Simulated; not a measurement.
# The gap of ZrSe2 (P-3m1): a ladder of methods and an error budget, part 3 of 3

Aim: a best estimate of the quasiparticle gap of ZrSe2 (P-3m1), with each correction and its cost laid out.

Density functionals, hybrids, G0W0, plane waves, PAW. Known limits of the many-body steps: not at the basis limit; no spin-orbit coupling; coarse k mesh.

So far. Step 11 (G0W0@PBE, 6×6×2 mesh, 225 empty bands, screening to 120 …): Against the run with 6×6×4 mesh, 225 empty bands, screening to 120 eV, PAW set soft_1 files, the gap moves by −0.008 eV. Step 12 (G0W0@HSE06, 6×6×4 mesh, 225 empty bands, screening to …): Against the run with 6×6×4 mesh, 225 empty bands, screening to 120 eV, PAW set soft_1 files on PBE, the gap moves by +0.19 eV, while the start moved by +0.65 eV.

In doubt: masses and optical values from hybrid runs of this build are listed as unsure (steps 12, 15), which bears on the screening that GW takes from such a start.

### 13. G0W0@PBE, 6×6×4 mesh, 225 empty bands, screening to 120 eV, plasmon pole, PAW set soft_1 files

A plasmon pole stands in for the full frequency dependence of the screening; this run shows what that costs in accuracy.

This step: G0W0 on PBE, plane waves, PAW; PAW set soft_1.

The input, input.yaml:

```yaml
crystal:
  lattice:
    - [3.766, 0.0, 0.0]
    - [-1.883, 3.261452, 0.0]
    - [0.0, 0.0, 6.15]
  atoms:
    - { symbol: Zr, position: [0.0, 0.0, 0.0] }
    - { symbol: Se, position: [0.6666666667, 0.3333333333, 0.7419461872] }
    - { symbol: Se, position: [0.3333333333, 0.6666666667, 0.2580538128] }
kpoints:
  mp_grid: { grid: [6, 6, 4] }
hamiltonian:
  xc: pbe
  pseudopotentials: { kind: paw, paw: { folder: soft_1 } }
scf:
  occupations: { method: fixed }
gw:
  n_empty_bands: 225
  ecut_chi: 120
  qp_bands: [v2, c2]
  qp_kpoints: band_edges
  screening: { model: godby_needs }
```

Command:

```
$ dft run input.yaml --threads 3 --pin off --max-ram 92160MiB --backend cuda --events-out ev --progress --plain --runs-dir out --devices 1 --max-vram 13GiB
```

Numbers of over 12 decimals in the logs are rounded to 6 here.

The log of the run:

```text
GPUs: using 1 of 1 available (devices: 1).
[...]
GPU FFT provider: cuFFT
GPU libraries: cuBLAS 13.8.2, cuFFT 12.4.0, cuSOLVER 12.3.4
Crystal: 3 atoms, lattice volume = 75.538 Å³
Basis set: ecut = 420 eV, 1473 PW (Γ)
Bands: 27, of which v1, the nominal top of the filled ones, is band 22 counted from 1 (21 counted from 0)
Symmetry: 12 space group operations
[...]
k-points: 24 of 144
[...]
1    24      9.8502   -10.5432    -5.0134   -15.9272  0.7791    10.2217    10.2207  root
[...]
23    21      6.7447   -17.8330     2.0735   -15.3171  0.7710     6.3000     6.3023  root
    23    22      6.7447   -17.8330     2.0735   -15.3171  0.7710     6.3000     6.3023  root
    23    23     10.6513   -10.1284    -5.6675   -16.2092  0.7742    11.0665    11.0646  root
    23    24     10.9213   -10.1288    -5.4197   -15.9232  0.7752    11.2974    11.2961  root
[key lines of the parts left out:]
SCF converged after 10 iterations
Free energy (F): -15126.060735 eV
Fermi energy:    8.837168 eV
```

Wall time 95 s (1 × NVIDIA H100 80GB HBM3 (shared by 6 runs) with 3 threads of AMD EPYC 7R13 (Zen 3), shared host); peak memory 1.9 GiB; 3 min of CPU time.

Numbers from this step:

- bands summed: 247
- plasmon-pole fit frequency: 28.34 eV
- RPA ε∞ on this mesh (eigenvalues): 8.177, 23.31, 23.31
- plane waves in the screening matrix: 233
- G0W0 gap on the mesh: 0.8290 eV
- k of the valence top: 0, 0, 0
- k of the conduction bottom: 0, -0.5, -0.5
- starting gap on the mesh: 0.1989 eV
- least direct G0W0 gap on the computed points: 1.822 eV

Against the run with 6×6×4 mesh, 225 empty bands, screening to 120 eV, PAW set soft_1 files, the gap moves by −0.06 eV.

### 14. G0W0@PBE, 6×6×4 mesh, 225 empty bands, screening to 120 eV, hard PAW files

Other atomic data (hard PAW) test the pseudisation: the cutoff goes from 420 to 580 eV, with the same valence electrons.

This step: G0W0 on PBE, plane waves, PAW.

Changes to input.yaml since step 13:

```diff
@@ -13,3 +13,3 @@
   xc: pbe
-  pseudopotentials: { kind: paw, paw: { folder: soft_1 } }
+  pseudopotentials: { kind: paw, source: dft }
 scf:
@@ -21,2 +21,2 @@
   qp_kpoints: band_edges
-  screening: { model: godby_needs }
+  screening: { model: contour_deformation }
```

The log of the run:

```text
GPUs: using 1 of 1 available (devices: 1).
[...]
GPU FFT provider: cuFFT
GPU libraries: cuBLAS 13.8.2, cuFFT 12.4.0, cuSOLVER 12.3.4
Crystal: 3 atoms, lattice volume = 75.538 Å³
Basis set: ecut = 580 eV, 2359 PW (Γ)
Bands: 27, of which v1, the nominal top of the filled ones, is band 22 counted from 1 (21 counted from 0)
Symmetry: 12 space group operations
[...]
k-points: 24 of 144
[...]
1    24     10.6036   -10.5443    -5.0200   -15.9290  0.7172    10.9732    10.9682  root
[...]
23    21      7.4973   -17.8317     2.1465   -15.3161  0.6966     7.1235     7.1282  root
    23    22      7.4973   -17.8317     2.1465   -15.3161  0.6966     7.1235     7.1282  root
    23    23     11.4049   -10.1264    -5.7179   -16.2067  0.6978    11.7734    11.7672  root
    23    24     11.6749   -10.1266    -5.4835   -15.9200  0.6943    11.9890    11.9848  root
[key lines of the parts left out:]
SCF converged after 10 iterations
Free energy (F): -15126.751463 eV
Fermi energy:    9.589552 eV
```

Wall time 58 s (1 × NVIDIA H100 80GB HBM3 (shared by 6 runs) with 3 threads); peak memory 1.5 GiB.

This step gave:

```yaml
bands_summed: 247
rpa_eps_infinity_on_this_mesh_eigenvalues: 8.172, 23.30, 23.30
plane_waves_in_the_screening_matrix: 233
g0w0_gap_on_the_mesh: 0.8891 eV
k_of_the_valence_top: 0, 0, 0
k_of_the_conduction_bottom: 0, -0.5, -0.5
starting_gap_on_the_mesh: 0.1996 eV
least_direct_g0w0_gap_on_the_computed_points: 1.846 eV
```

Against the run with 6×6×4 mesh, 225 empty bands, screening to 120 eV, PAW set soft_1 files, the gap moves by +0.0003 eV.

### 15. G0W0@PBE0, 6×6×4 mesh, 225 empty bands, screening to 120 eV, PAW set soft_1 files

This step: G0W0 on PBE0, plane waves, PAW; PAW set soft_1.

Changes to input.yaml since step 14:

```diff
@@ -12,4 +12,4 @@
 hamiltonian:
-  xc: pbe
-  pseudopotentials: { kind: paw, source: dft }
+  xc: pbe0
+  pseudopotentials: { kind: paw, paw: { folder: soft_1 } }
 scf:
```

The log of the run:

```text
GPUs: using 1 of 1 available (devices: 1).
[...]
GPU FFT provider: cuFFT
GPU libraries: cuBLAS 13.8.2, cuFFT 12.4.0, cuSOLVER 12.3.4
Crystal: 3 atoms, lattice volume = 75.538 Å³
Basis set: ecut = 420 eV, 1473 PW (Γ)
Bands: 27, of which v1, the nominal top of the filled ones, is band 22 counted from 1 (21 counted from 0)
Symmetry: 12 space group operations
[...]
k-points: 24 of 144
[...]
1    23     10.5075   -10.0745    -4.6966   -14.6394  0.7765    10.3759    10.3756  root
     1    24     10.5075   -10.0745    -4.6966   -14.6394  0.7765    10.3759    10.3756  root
[...]
23    21      5.7146   -17.8412     1.8245   -16.2186  0.7615     5.9159     5.9166  root
    23    22      5.7146   -17.8412     1.8245   -16.2186  0.7615     5.9159     5.9166  root
    23    23     11.4577    -9.6969    -5.2406   -14.7267  0.7627    11.2477    11.2468  root
    23    24     11.7409    -9.6913    -5.0197   -14.4821  0.7624    11.5131    11.5121  root
[key lines of the parts left out:]
Free energy (F): -15131.257078 eV
Fermi energy:    8.097532 eV
```

It took 56 s on 1 × NVIDIA H100 80GB HBM3 (shared by 6 runs) with 3 threads; peak memory 1.9 GiB.

This step gave:

```yaml
bands_summed: 247
rpa_eps_infinity_on_this_mesh_eigenvalues: 5.121, 9.752, 9.752
plane_waves_in_the_screening_matrix: 233
g0w0_gap_on_the_mesh: 1.257 eV
k_of_the_valence_top: 0, 0, 0
k_of_the_conduction_bottom: 0, -0.5, -0.5
starting_gap_on_the_mesh: 1.484 eV
least_direct_g0w0_gap_on_the_computed_points: 2.234 eV
```

Against the run with 6×6×4 mesh, 225 empty bands, screening to 120 eV, PAW set soft_1 files on HSE06, the gap moves by +0.18 eV, while the start moved by +0.64 eV.

### 16. The ladder

Times are wall times on 1 × NVIDIA H100 80GB HBM3 (shared by 6 runs) with 3 threads of AMD EPYC 7R13 (Zen 3), shared host, good to a factor of about two. G0W0 rows are gaps on the mesh, lowered by the amount that the mesh misses the start's edges, a rough step that assumes the same correction there.

| level | gap (eV) | least direct gap (eV) | time |
| --- | --- | --- | --- |
| PBE | 0.21 | 1.04 | 8.3 s |
| LDA | 0.13 | 0.97 | 7.9 s |
| PBE+SOC | 0.07 | 0.89 | 16 s |
| HSE06 | 0.85 | 1.78 | 18 s |
| PBE0 | 1.51 | 2.44 | 23 s |
| G0W0@PBE (79 empty bands) | 0.74 | - | 22 s |
| G0W0@PBE (225 empty bands) | 0.89 | - | 36 s |
| G0W0@PBE (485 empty bands) | 0.95 | - | 65 s |
| G0W0@PBE (225 empty bands, 6×6×2) | 0.88 | - | 22 s |
| G0W0@HSE06 (225 empty bands) | 1.07 | - | 97 s |
| G0W0@PBE (225 empty bands, plasmon pole) | 0.83 | - | 95 s |
| G0W0@PBE (225 empty bands, hard PAW) | 0.89 | - | 58 s |
| G0W0@PBE0 (225 empty bands) | 1.26 | - | 56 s |

### 17. Adding up the best estimate

| term | eV | running total (eV) |
| --- | --- | --- |
| G0W0 on the mesh, top rung | 0.946 | 0.946 |
| to the limit, by a line in one over the bands through the two top rungs | +0.054 | 1.000 |
| spin-orbit change, from PBE | −0.142 | 0.858 |

Changes that are not added in, each against a run with equal bands and cutoff:

| change | eV |
| --- | --- |
| the coarser 6×6×2 mesh (change of the correction alone) | −0.003 |
| start HSE06 | +0.19 |
| plasmon pole in place of full frequency | −0.06 |
| hard PAW files | +0.0003 |
| start PBE0 | +0.37 |

### 18. Outcome

```json
{
  "PBE gap": "0.21 eV, indirect",
  "HSE06": "0.85 eV",
  "PBE0": "1.51 eV",
  "G0W0, top rung on the mesh": "0.95 eV",
  "best estimate, G0W0@PBE with spin-orbit change": "0.86 eV",
  "GW settings of the top rung": "6×6×4 mesh, 485 empty bands, screening to 200 eV, PAW set soft_1 files",
  "known limits": "one-shot GW, static lattice; coarse k mesh"
}
```

The best estimate for G0W0@PBE is 0.86 eV, indirect by PBE+SOC, against 0.07 eV at the start (both with spin-orbit coupling). The pair of rungs below gives a limit −0.01 eV away. Of the changes left open the largest, +0.37 eV, comes from starting at PBE0. Among the functionals HSE06 comes nearest: −0.15 eV from the estimate without its spin-orbit term (1.00 eV). That ranking leans on the start chosen for G0W0. The RPA ε∞ on the GW mesh averages 18.3 against 13.7 from perturbation theory, which takes a denser mesh of its own: the GW mesh overstates the screening, which tends to leave the correction low. All runs took 11 min, 69 % of it in G0W0. Against experiment, by the best estimate: the gap of 0.86 eV lies −0.34 eV from the measured 1.2 eV (indirect, quoted 2022). The calculation has static nuclei and no excitons; a measured gap holds zero-point and thermal motion, which mostly lowers it. Against the values above the computed gap that would widen the miss. An edge that is forbidden or weak in absorption could explain it, and so could too strong a screening: the start's gap is only 0.20 eV, the mesh is coarse, and one shot does not repair that. Since the estimate itself misses experiment by 0.34 eV, nearness to it is no verdict on a functional. The 6×6×4 mesh is coarse for this cell (its supercell is 23 Å along the shortest edge). The RPA ε∞ on it, from the PBE start, is 8.18 and 23.29; such meshes misread the long-range screening, most where the gap is narrow.

[Paths, hosts, dates, memory and timing lines, banners, echoed tables and standing remarks are left out of the program output.]

[Logs are printed without paths, hosts, clocks, repeated set-up lines and the standing remarks that a program may print on its own settings, such as how far it seeks lower states.]

[Runs of the session that timed out or met a known fault of the program may be left out.]

[Cells called generated may have been cut or substituted from an entry of the Crystallography Open Database or the Materials Project.]

[Hosts, paths, dates, database ids (printed as entryN), source tags and the programs' standing remarks are cut or masked in the printed files.]
